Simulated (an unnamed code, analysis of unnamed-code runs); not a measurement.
**Charge state −2 of V_Na-I_F in NaF (Fm-3m)**

Wanted: the geometry of V_Na-I_F at charge −2 in NaF (Fm-3m), and the states that it brings. We take a cell of 54 host atoms with 1 site emptied and 1 I put on a site of the host.

Calculated with the unnamed code; plane-wave PAW DFT, PBEsol; relaxation and single points of a defect supercell at fixed charge in a uniform background.

**1. The starting structure**

The cell holds 53 atoms: 26 Na, 26 F and 1 I. Cell: a = 9.817 Å, b = 9.817 Å, c = 9.817 Å, α = 60.0°, β = 60.0°, γ = 60.0°. It derives from NaF (space group Fm-3m). Nearest the centre at fractional (0.583, 0.583, 0.417): I28 at 1.16 Å, Na35 at 2.59 Å, Na47 at 2.59 Å, F32 at 2.59 Å, Na33 at 2.59 Å, Na45 at 2.59 Å, F44 at 2.59 Å, F34 at 2.59 Å. The cell carries charge −2.

Known beforehand: the electronic dielectric constant, 1.89, and the static one, 5.29, from a response run on this crystal (DFPT, PBEsol) at that run's own cell.

The cell's shortest repeat is 9.8 Å.

The total moment is held at 1 μB.

**2. Relaxing the atoms, PBEsol**

Each atom starts 0.05 Å or so off its site in a random direction: a symmetric start keeps its symmetry, and would miss off-centre moves and Jahn–Teller distortions. Forces are taken at the zone centre alone. The cell holds 2 electrons more than the neutral one, with a uniform background that keeps it neutral on the whole. The electron count is odd, so at least one spin is unpaired; this run locks the moment at 1 μB.

Input file qm2_M1.relax_smeared/input.yaml:

```yaml
crystal:
  lattice:
    - [0.0, 6.94172331, 6.94172331]
    - [6.94172331, 0.0, 6.94172331]
    - [6.94172331, 6.94172331, 0.0]
  atoms:
    - { symbol: Na, position: [0.0, 0.0, 0.0] }
    - { symbol: F, position: [0.16666667, 0.16666667, 0.16666667] }
    - { symbol: Na, position: [0.0, 0.0, 0.33333333] }
    - { symbol: F, position: [0.16666667, 0.16666667, 0.5] }
    - { symbol: Na, position: [0.0, 0.0, 0.66666667] }
    - { symbol: F, position: [0.16666667, 0.16666667, 0.83333333] }
    - { symbol: Na, position: [0.0, 0.33333333, 0.0] }
    - { symbol: F, position: [0.16666667, 0.5, 0.16666667] }
    - { symbol: Na, position: [0.0, 0.33333333, 0.33333333] }
    - { symbol: F, position: [0.16666667, 0.5, 0.5] }
    - { symbol: Na, position: [0.0, 0.33333333, 0.66666667] }
    - { symbol: F, position: [0.16666667, 0.5, 0.83333333] }
    - { symbol: Na, position: [0.0, 0.66666667, 0.0] }
    - { symbol: F, position: [0.16666667, 0.83333333, 0.16666667] }
    - { symbol: Na, position: [0.0, 0.66666667, 0.33333333] }
    - { symbol: F, position: [0.16666667, 0.83333333, 0.5] }
    - { symbol: Na, position: [0.0, 0.66666667, 0.66666667] }
    - { symbol: F, position: [0.16666667, 0.83333333, 0.83333333] }
    - { symbol: Na, position: [0.33333333, 0.0, 0.0] }
    - { symbol: F, position: [0.5, 0.16666667, 0.16666667] }
    - { symbol: Na, position: [0.33333333, 0.0, 0.33333333] }
    - { symbol: F, position: [0.5, 0.16666667, 0.5] }
    - { symbol: Na, position: [0.33333333, 0.0, 0.66666667] }
    - { symbol: F, position: [0.5, 0.16666667, 0.83333333] }
    - { symbol: Na, position: [0.33333333, 0.33333333, 0.0] }
    - { symbol: F, position: [0.5, 0.5, 0.16666667] }
    - { symbol: Na, position: [0.33333333, 0.33333333, 0.33333333] }
    - { symbol: I, position: [0.5, 0.5, 0.5] }
    - { symbol: Na, position: [0.33333333, 0.33333333, 0.66666667] }
    - { symbol: F, position: [0.5, 0.5, 0.83333333] }
    - { symbol: Na, position: [0.33333333, 0.66666667, 0.0] }
    - { symbol: F, position: [0.5, 0.83333333, 0.16666667] }
    - { symbol: Na, position: [0.33333333, 0.66666667, 0.33333333] }
    - { symbol: F, position: [0.5, 0.83333333, 0.5] }
    - { symbol: Na, position: [0.33333333, 0.66666667, 0.66666667] }
    - { symbol: F, position: [0.5, 0.83333333, 0.83333333] }
    - { symbol: Na, position: [0.66666667, 0.0, 0.0] }
    - { symbol: F, position: [0.83333333, 0.16666667, 0.16666667] }
    - { symbol: Na, position: [0.66666667, 0.0, 0.33333333] }
    - { symbol: F, position: [0.83333333, 0.16666667, 0.5] }
    - { symbol: Na, position: [0.66666667, 0.0, 0.66666667] }
    - { symbol: F, position: [0.83333333, 0.16666667, 0.83333333] }
    - { symbol: Na, position: [0.66666667, 0.33333333, 0.0] }
    - { symbol: F, position: [0.83333333, 0.5, 0.16666667] }
    - { symbol: Na, position: [0.66666667, 0.33333333, 0.33333333] }
    - { symbol: F, position: [0.83333333, 0.5, 0.5] }
    - { symbol: Na, position: [0.66666667, 0.33333333, 0.66666667] }
    - { symbol: F, position: [0.83333333, 0.5, 0.83333333] }
    - { symbol: Na, position: [0.66666667, 0.66666667, 0.0] }
    - { symbol: F, position: [0.83333333, 0.83333333, 0.16666667] }
    - { symbol: F, position: [0.83333333, 0.83333333, 0.5] }
    - { symbol: Na, position: [0.66666667, 0.66666667, 0.66666667] }
    - { symbol: F, position: [0.83333333, 0.83333333, 0.83333333] }
  host:
    repeats: [3, 3, 3]
    atoms:
      - { symbol: Na, position: [0.0, 0.0, 0.0] }
      - { symbol: F, position: [0.5, 0.5, 0.5] }
total_charge: -2
basis:
  ecutwfc: 420
  xc_grid: 2
hamiltonian:
  xc: pbesol
  pseudopotentials: { kind: paw, paw: { folder: soft_1 }, xc_functional: pbe }
kpoints:
  mp_grid: { grid: [1, 1, 1] }
magnetization:
  spin_polarized: true
  initial_magnetization: 1
  spin_locking: { lock_magnetization: hard }
scf:
  occupations: { method: fermi_dirac, width: 0.01 }
  max_iter: 100
output:
  forces: true
  charged_corrections:
    epsilon: 1.89
    static_epsilon: 5.29
    defect_position: [0.583333, 0.583333, 0.416667]
relax:
  f_tol: 0.01
  max_steps: 80
  random_displacement: { amplitude: 0.05, seed: 3799 }
checkpoint:
  write: "../qm2_M1.relax_smeared.run"
  compress: false
  write_wavefunctions: true
  write_every: 100000
```

Command:

```sh
$ dft run input.yaml --threads 4 --pin off --max-ram 7536MiB --backend cpu --events-out ev --progress --plain --runs-dir out
```

Numbers of over 12 decimals in the logs are rounded to 6 here.

What it wrote:

```text
[... repeated set-up lines and file paths are left out, and long positions are rounded to six places ...]
Engine: dft, aarch64-unknown-linux-gnu
Pseudopotentials: kind: paw
Pseudopotential: Na, paw, valence charge 9, recommended cutoff 420 eV (normal), soft_1/Na.paw
Pseudopotential: F, paw, valence charge 7, recommended cutoff 420 eV (normal), soft_1/F.paw
Pseudopotential: I, paw, valence charge 17, recommended cutoff 420 eV (normal), soft_1/I.paw
Functional definition: PBEsol
  exchange = pbesol_x
  correlation = pbesol_c
Crystal: 53 atoms, lattice volume = 669.009 Å³
Basis set: ecut = 420 eV, 13107 PW (Γ), exchange–correlation on 144×144×144 points (8 copies of the dense FFT grid, shifted against one another)
Bands: 271, of which v1, the nominal top of the filled ones, is band 218 counted from 1 (217 counted from 0)
Symmetry: 1 space group operations
k-points: 1
Non-local potential: Na, projectors of the file, l = 0: 3, l = 1: 2, l = 2: 1
Non-local potential: F, projectors of the file, l = 0: 2, l = 1: 2, l = 2: 1
Non-local potential: I, projectors of the file, l = 0: 2, l = 1: 2, l = 2: 2, l = 3: 1
PAW form: soft (Blöchl's): semilocal exchange-correlation on the pseudo side does not see the compensation charge
PAW frozen core: Na, regenerated for the run's functional, and the local potential with it (the file was generated under x = pbe(κ = 0.804, μ = 0.219515), c = pbe(β = 0.066725))
PAW frozen core: F, regenerated for the run's functional, and the local potential with it (the file was generated under x = pbe(κ = 0.804, μ = 0.219515), c = pbe(β = 0.066725))
PAW frozen core: I, regenerated for the run's functional, and the local potential with it (the file was generated under x = pbe(κ = 0.804, μ = 0.219515), c = pbe(β = 0.066725))
PAW one-centre angular grid: Na, 110 points (default); XC on 64 Gauss nodes
PAW one-centre angular grid: F, 110 points (default); XC on 64 Gauss nodes
PAW one-centre angular grid: I, 590 points (default); XC on 64 Gauss nodes
Initial density: superposition of atomic densities (chi_scale 0.1, normalization cell, long waves kept (reshape's long-wave potential 0.55 eV rms))
Starting moments: Σ|m| = 1 μB on 53 of 53 sites
Initial wavefunctions: pseudopotential atomic-orbital guess
Functional: x = pbesol(κ = 0.804, μ = 0.123457), c = pbesol(β = 0.046)
SCF iter   1: F=—  HF=-66743.322746 eV  |F-HF|=—  |Δ(HF+E_count)|=         —  Δρ=1.10e-1 (↑1.09e-1 ↓1.10e-1)  dr2=2.46e2  dr2_m=2.02e-2  M=1.000 μB ∫|m|=1.002 μB  β_m=0.30  ethr=3.10e-3  ⟨swp⟩=8.0  Hψ=2442  notcnv=0  defer=4
preconditioner: auto → Resta (q_TF=auto, 2.539 Å⁻¹)  ε∞=4.5  [insulator: Δε(μ)=1.351 eV  Ē_g=9.792 eV  σ=0.010 eV  W_gap=1.00  n_scr=168 (ndim 8)  ℏωp=18.3 eV  f_vac=0.005  D(μ)=0.00/eV (n_scr^D=0)  ε∞_Penn≈4.5]
spin=Collinear: Resta preconditioning applied to the charge; magnetization (m = ρ↑ − ρ↓) channel mixes plain (no charge-response kernel on spin).
SCF iter   2: F=—  HF=-66682.292721 eV  |F-HF|=—  |Δ(HF+E_count)|=    6.10e1  Δρ=4.17e-2 (↑4.06e-2 ↓4.17e-2)  dr2=4.52e1  dr2_m=1.17e-2  M=1.000 μB ∫|m|=1.008 μB  β_m=0.38  ethr=3.10e-3  ⟨swp⟩=3.0  Hψ=1023  notcnv=0  defer=94
SCF iter   3: F=—  HF=-66668.493892 eV  |F-HF|=—  |Δ(HF+E_count)|=    1.38e1  Δρ=1.69e-2 (↑1.60e-2 ↓1.69e-2)  dr2=9.25e0  dr2_m=3.28e-3  M=1.000 μB ∫|m|=1.020 μB  β_m=0.63  ethr=3.10e-3  ⟨swp⟩=3.5  Hψ=935  notcnv=0  defer=94
SCF iter   4: F=—  HF=-66665.262079 eV  |F-HF|=—  |Δ(HF+E_count)|=    3.23e0  Δρ=5.38e-3 (↑5.03e-3 ↓5.38e-3)  dr2=7.22e-1  dr2_m=6.20e-4  M=1.000 μB ∫|m|=1.036 μB  β_m=0.70  ethr=2.13e-3  ⟨swp⟩=3.0  Hψ=942  notcnv=0  defer=90
SCF iter   5: F=—  HF=-66665.157670 eV  |F-HF|=—  |Δ(HF+E_count)|=   1.04e-1  Δρ=2.22e-3 (↑2.19e-3 ↓2.22e-3)  dr2=1.04e-1  dr2_m=8.29e-5  M=1.000 μB ∫|m|=1.046 μB  β_m=0.71  ethr=1.66e-4  ⟨swp⟩=2.5  Hψ=820  notcnv=0  defer=90
SCF iter   6: F=—  HF=-66665.163613 eV  |F-HF|=—  |Δ(HF+E_count)|=   5.94e-3  Δρ=9.48e-4 (↑9.48e-4 ↓9.32e-4)  dr2=2.23e-2  dr2_m=1.39e-5  M=1.000 μB ∫|m|=1.049 μB  β_m=0.77  ethr=2.40e-5  ⟨swp⟩=3.0  Hψ=660  notcnv=0  defer=90
SCF iter   7: F=—  HF=-66665.167399 eV  |F-HF|=—  |Δ(HF+E_count)|=   3.79e-3  Δρ=1.66e-4 (↑1.66e-4 ↓1.64e-4)  dr2=1.50e-3  dr2_m=2.85e-7  M=1.000 μB ∫|m|=1.051 μB  β_m=0.89  ethr=5.13e-6  ⟨swp⟩=3.0  Hψ=825  notcnv=0  defer=90
SCF iter   8: F=—  HF=-66665.168869 eV  |F-HF|=—  |Δ(HF+E_count)|=   1.47e-3  Δρ=9.73e-5 (↑9.66e-5 ↓9.73e-5)  dr2=2.10e-4  dr2_m=4.54e-8  M=1.000 μB ∫|m|=1.051 μB  β_m=0.87  ethr=3.44e-7  ⟨swp⟩=3.0  Hψ=868  notcnv=0  defer=90
SCF iter   9: F=—  HF=-66665.168867 eV  |F-HF|=—  |Δ(HF+E_count)|=   1.53e-6  Δρ=6.28e-5 (↑6.28e-5 ↓6.24e-5)  dr2=6.72e-5  dr2_m=1.36e-8  M=1.000 μB ∫|m|=1.051 μB  β_m=0.76  ethr=4.83e-8  ⟨swp⟩=2.0  Hψ=835  notcnv=0  defer=90
SCF iter  10: F=—  HF=-66665.168859 eV  |F-HF|=—  |Δ(HF+E_count)|=   8.61e-6  Δρ=9.23e-6 (↑9.23e-6 ↓9.06e-6)  dr2=3.58e-6  dr2_m=3.15e-9  M=1.000 μB ∫|m|=1.051 μB  β_m=0.88  ethr=1.55e-8  ⟨swp⟩=2.0  Hψ=821  notcnv=0  defer=90
SCF iter  11: F=-66665.168862 eV  HF=-66665.168862 eV  |F-HF|=7.19e-8  |Δ(HF+E_count)|=   3.41e-6  Δρ=4.08e-6 (↑4.07e-6 ↓4.08e-6)  dr2=4.97e-7  dr2_m=1.86e-10  M=1.000 μB ∫|m|=1.051 μB  ethr=5.75e-10  ⟨swp⟩=4.0  Hψ=1500  notcnv=0
SCF 1 converged in 11 iterations: F = -66665.168862 eV  dr2 = 4.97e-7
  greatest PAW one-centre occupation: 1.000 electrons in one spin orbital (limit 2), on the Na atom at site 34 (counted from 0), in its partial waves of l = 1
relax step   1: F+E_penalty+E_count = -66665.16886232 eV  Δ(F+E_penalty+E_count) = +0.000e0 eV  max|allowed force component| = 4.813e0 eV/Å  Δτ_max = 0.0000 Å  (11 SCF iters, dr2 threshold 2.50e-6 eV, accepted)
[... the SCF cycles and remarks between the steps are left out from here to the last step ...]
relax step   2: F+E_penalty+E_count = -66668.29363370 eV  Δ(F+E_penalty+E_count) = -3.125e0 eV  max|allowed force component| = 1.890e0 eV/Å  Δτ_max = 0.1937 Å  (6 SCF iters, dr2 threshold 1.00e-4 eV, accepted)
relax step   3: F+E_penalty+E_count = -66669.52556625 eV  Δ(F+E_penalty+E_count) = -1.232e0 eV  max|allowed force component| = 7.928e-1 eV/Å  Δτ_max = 0.1949 Å  (6 SCF iters, dr2 threshold 1.00e-4 eV, accepted)
relax step   4: F+E_penalty+E_count = -66669.84777009 eV  Δ(F+E_penalty+E_count) = -3.222e-1 eV  max|allowed force component| = 3.479e-1 eV/Å  Δτ_max = 0.1970 Å  (6 SCF iters, dr2 threshold 9.69e-5 eV, accepted)
relax step   5: F+E_penalty+E_count = -66670.01722700 eV  Δ(F+E_penalty+E_count) = -1.695e-1 eV  max|allowed force component| = 2.273e-1 eV/Å  Δτ_max = 0.2000 Å  (6 SCF iters, dr2 threshold 2.13e-5 eV, accepted)
relax step   6: F+E_penalty+E_count = -66670.06947506 eV  Δ(F+E_penalty+E_count) = -5.225e-2 eV  max|allowed force component| = 4.595e-2 eV/Å  Δτ_max = 0.2000 Å  (6 SCF iters, dr2 threshold 9.96e-6 eV, accepted)
relax step   7: F+E_penalty+E_count = -66670.07225341 eV  Δ(F+E_penalty+E_count) = -2.778e-3 eV  max|allowed force component| = 4.199e-3 eV/Å  Δτ_max = 0.0154 Å  (6 SCF iters, dr2 threshold 1.32e-7 eV, accepted)
iter 1 solved again at ethr=1.53e-11 eV; its pass at ethr=3.10e-3 eV (dr2=6.64e-8 eV) is discarded
SCF iter   1: F=—  HF=-66670.072253 eV  |F-HF|=—  |Δ(HF+E_count)|=         —  Δρ=2.01e-6 (↑1.97e-6 ↓2.01e-6)  dr2=6.66e-8  dr2_m=3.94e-11  M=1.000 μB ∫|m|=1.043 μB  β_m=0.30  ethr=1.53e-11  ⟨swp⟩=1.0  Hψ=1506  notcnv=0  defer=90
SCF iter   2: F=-66670.072253 eV  HF=-66670.072253 eV  |F-HF|=1.61e-8  |Δ(HF+E_count)|=   8.85e-9  Δρ=1.40e-6 (↑1.37e-6 ↓1.40e-6)  dr2=3.43e-8  dr2_m=2.34e-11  M=1.000 μB ∫|m|=1.043 μB  ethr=1.53e-11  ⟨swp⟩=3.0  Hψ=987  notcnv=0
SCF 8 converged in 2 iterations: F = -66670.072253 eV  dr2 = 3.43e-8
relax step   8: F+E_penalty+E_count = -66670.07225342 eV  Δ(F+E_penalty+E_count) = -7.931e-9 eV  max|allowed force component| = 4.208e-3 eV/Å  Δτ_max = 0.0000 Å  (2 SCF iters, accepted)
NSCF: frozen V_eff on 1 k-points
the band table was solved once a step of the walk had ended and its energy, with any forces and stress, was formed, with the checks that follow a solve (1961 applications of the Hamiltonian). They found nothing against the state; [...]
SCF converged after 2 iterations
Magnetization: 1.0000 μB (218.0000 up, 217.0000 down)
Absolute magnetization: 1.0491 μB (∫|ρ↑−ρ↓|, with the PAW one-centre terms)
Spin contamination: 0.0005 ħ² per cell (⟨S²⟩ above its minimum at these occupations)
Per-site moments (μB) at R_I (Å): [(0.00449858, 0.909960), (0.00148618, 0.948284), (0.00596397, 0.937340), [... 50 left out ...]
Free energy (F): -66670.072253 eV
Harris-Foulkes:  -66670.072253 eV  (|F-HF|=1.61e-8)
Internal energy: -66670.072253 eV  (E = F + TS)
E sigma→0 (E₀):  -66670.072253 eV
Fermi energy:    7.395783 (↑ 8.618169, ↓ 5.418656) eV
--- Per-component energies (eV) ---
  E_band       = -6362.459957
  E_kinetic    = 8307.319901
  E_local      = -49967.886031  (includes V_loc(G=0)·N_el)
  E_nonlocal   = 9653.824871
  E_hartree    = 17171.951130
  E_xc         = -3074.557693
  E_vxc        = -3944.409833  (∫ρ·V_xc dr)
  E_paw        = -17226.023864  (= ΣΔE_a)
  E_vpaw       = -4755.226878  (= ΣTr[D̂ρ^β])
  E_aug_tail   = 0.017096  (compensation charges beyond the density's cutoff)
  E_ewald      = -31537.655348
  E_core_change = 2.937684  (= ΣΔE_core)
  E_smearing   = -0.000000  (= −TS)
  E_closure    = 0.000000  (closes the sum)
  E_deformation_potential = -26.186877  (in the stress; not in F)
  Σ components = -66670.072253   (vs F -66670.072253, Δ=0.00e0)
--- Forces (eV/Å), atoms counted from 1 ---
  atom   1  Na     0.00000428     0.00010077    -0.00038929
  atom   2  F      0.00001954    -0.00012661    -0.00033952
  [... 25 atoms left out ...]
  atom  28  I      0.00061194    -0.00005418     0.00329932
  atom  29  Na    -0.00002060    -0.00005426    -0.00420983
  [... 2 atoms left out ...]
  atom  32  F      0.00009034     0.00307096    -0.00068825
  atom  33  Na    -0.00002251    -0.00226054     0.00098607
  atom  34  F     -0.00321067     0.00023144    -0.00127843
  atom  35  Na     0.00216756     0.00036132     0.00114937
  [... 8 atoms left out ...]
  atom  44  F      0.00294115    -0.00002012    -0.00072699
  atom  45  Na    -0.00226862     0.00019801     0.00101584
  atom  46  F      0.00018982    -0.00322094    -0.00122719
  atom  47  Na    -0.00001922     0.00208224     0.00143786
  [... 6 atoms left out ...]
  max |Σ_I F_I| component: 1.07e-4 eV/Å
--- Charged-cell corrections in eV (Makov–Payne, q = -2.000 e, ε = 5.290) ---
  F (periodic)     = -66670.072253  (uncorrected; the corrections below are reported, never added to it)
  E_corr1          = +1.797857  (monopole, q²α_M/2εL)
  F Makov-Payne    = -66668.274397  (F + E_corr1; no measured alignment; for a localised charge, not one spread in a band: unchecked)
  no potential alignment in this run, which stands beside a crystal: run the host's input off dft write-host-input, and read the two finished runs by dft place-levels (neither reads a slab, a wire or a sheet, whose cell leaves a vacuum)
--- Band table (eV) ---
  k-point 0 ↑: bands = ["-45.9346", "-45.7217", "-45.7187", "-45.7182", [... 263 left out ...] "15.0842", "15.2359", "15.7769", "15.7770"]
  k-point 0 ↓: bands = ["-45.9283", "-45.7166", "-45.7134", "-45.7132", [... 263 left out ...] "15.2291", "15.3646", "15.8579", "15.8581"]
--- Relaxed structure (8 steps of the walk, 8 accepted, 0 SCFs on fresh bases) ---
  F+E_penalty+E_count = -66670.07225342 eV   max|allowed force component| = 4.208e-3 eV/Å
  atoms:
    - { symbol: Na, position: [-0.003039, -0.003206, 0.002809] }
    - { symbol: F, position: [0.164399, 0.164230, 0.168218] }
    [... 25 atoms left out ...]
    - { symbol: I, position: [0.568680, 0.568490, 0.431110] }
    - { symbol: Na, position: [0.341275, 0.341111, 0.658503] }
    [... 2 atoms left out ...]
    - { symbol: F, position: [0.477430, 0.860618, 0.138986] }
    - { symbol: Na, position: [0.311202, 0.684655, 0.314959] }
    - { symbol: F, position: [0.477438, 0.860667, 0.522293] }
    - { symbol: Na, position: [0.311174, 0.684672, 0.688554] }
    [... 8 atoms left out ...]
    - { symbol: F, position: [0.860791, 0.477271, 0.138977] }
    - { symbol: Na, position: [0.684810, 0.311041, 0.314944] }
    - { symbol: F, position: [0.860824, 0.477280, 0.522314] }
    - { symbol: Na, position: [0.684805, 0.311013, 0.688591] }
    [... 6 atoms left out ...]
```

Elapsed: 49 s, on 4 threads of Arm Neoverse V2, shared host; peak memory 1.4 GiB.

The steps of the relaxation:

```csv
step,energy less that of the first step (eV),largest force component (eV/Å)
1,0.0000,4.8133
2,-3.1248,1.8897
3,-4.3567,0.7928
4,-4.6789,0.3479
5,-4.8484,0.2273
6,-4.9006,0.0460
7,-4.9034,0.0042
8,-4.9034,0.0042
```

The atoms that moved most (Å, from the sites as typed, ahead of the random displacement, the mean shift of all atoms taken out):

```
atom      dx      dy      dz  length
 I28   0.000   0.000   0.955   0.955
 F46   0.000   0.347   0.036   0.349
 F44  -0.347   0.000   0.036   0.349
 F34   0.347   0.000   0.036   0.349
 F32   0.000  -0.347   0.035   0.349
Na47   0.000   0.280  -0.026   0.281
Na45  -0.280   0.000  -0.026   0.281
Na35   0.280   0.000  -0.026   0.281
```

The largest force component ends at 0.0042 eV/Å, within the tolerance of 0.01 eV/Å. The energy fell by 4.90 eV, counted from the randomly displaced start.

The atoms nearest to the centre after the run:

```
atom  distance (Å)
 I28         0.205
Na35         2.849
Na47         2.850
Na33         2.853
Na45         2.854
 F34         2.913
 F46         2.914
 F32         2.916
 F44         2.918
```

(Part 1 of 2 ends here.)

[Logs are printed without paths, hosts, clocks, repeated set-up lines and the standing remarks that a program may print on its own settings, such as how far it seeks lower states.]

[Hosts, paths, dates, database ids (printed as entryN), source tags and the programs' standing remarks are cut or masked in the printed files.]

[A defect's name tells the site on which it was built; relaxed atoms can leave that site.]

[For some hosts the program warned that the k-mesh of the response run may be too coarse for force constants and the static dielectric constant; such warnings are not shown here.]
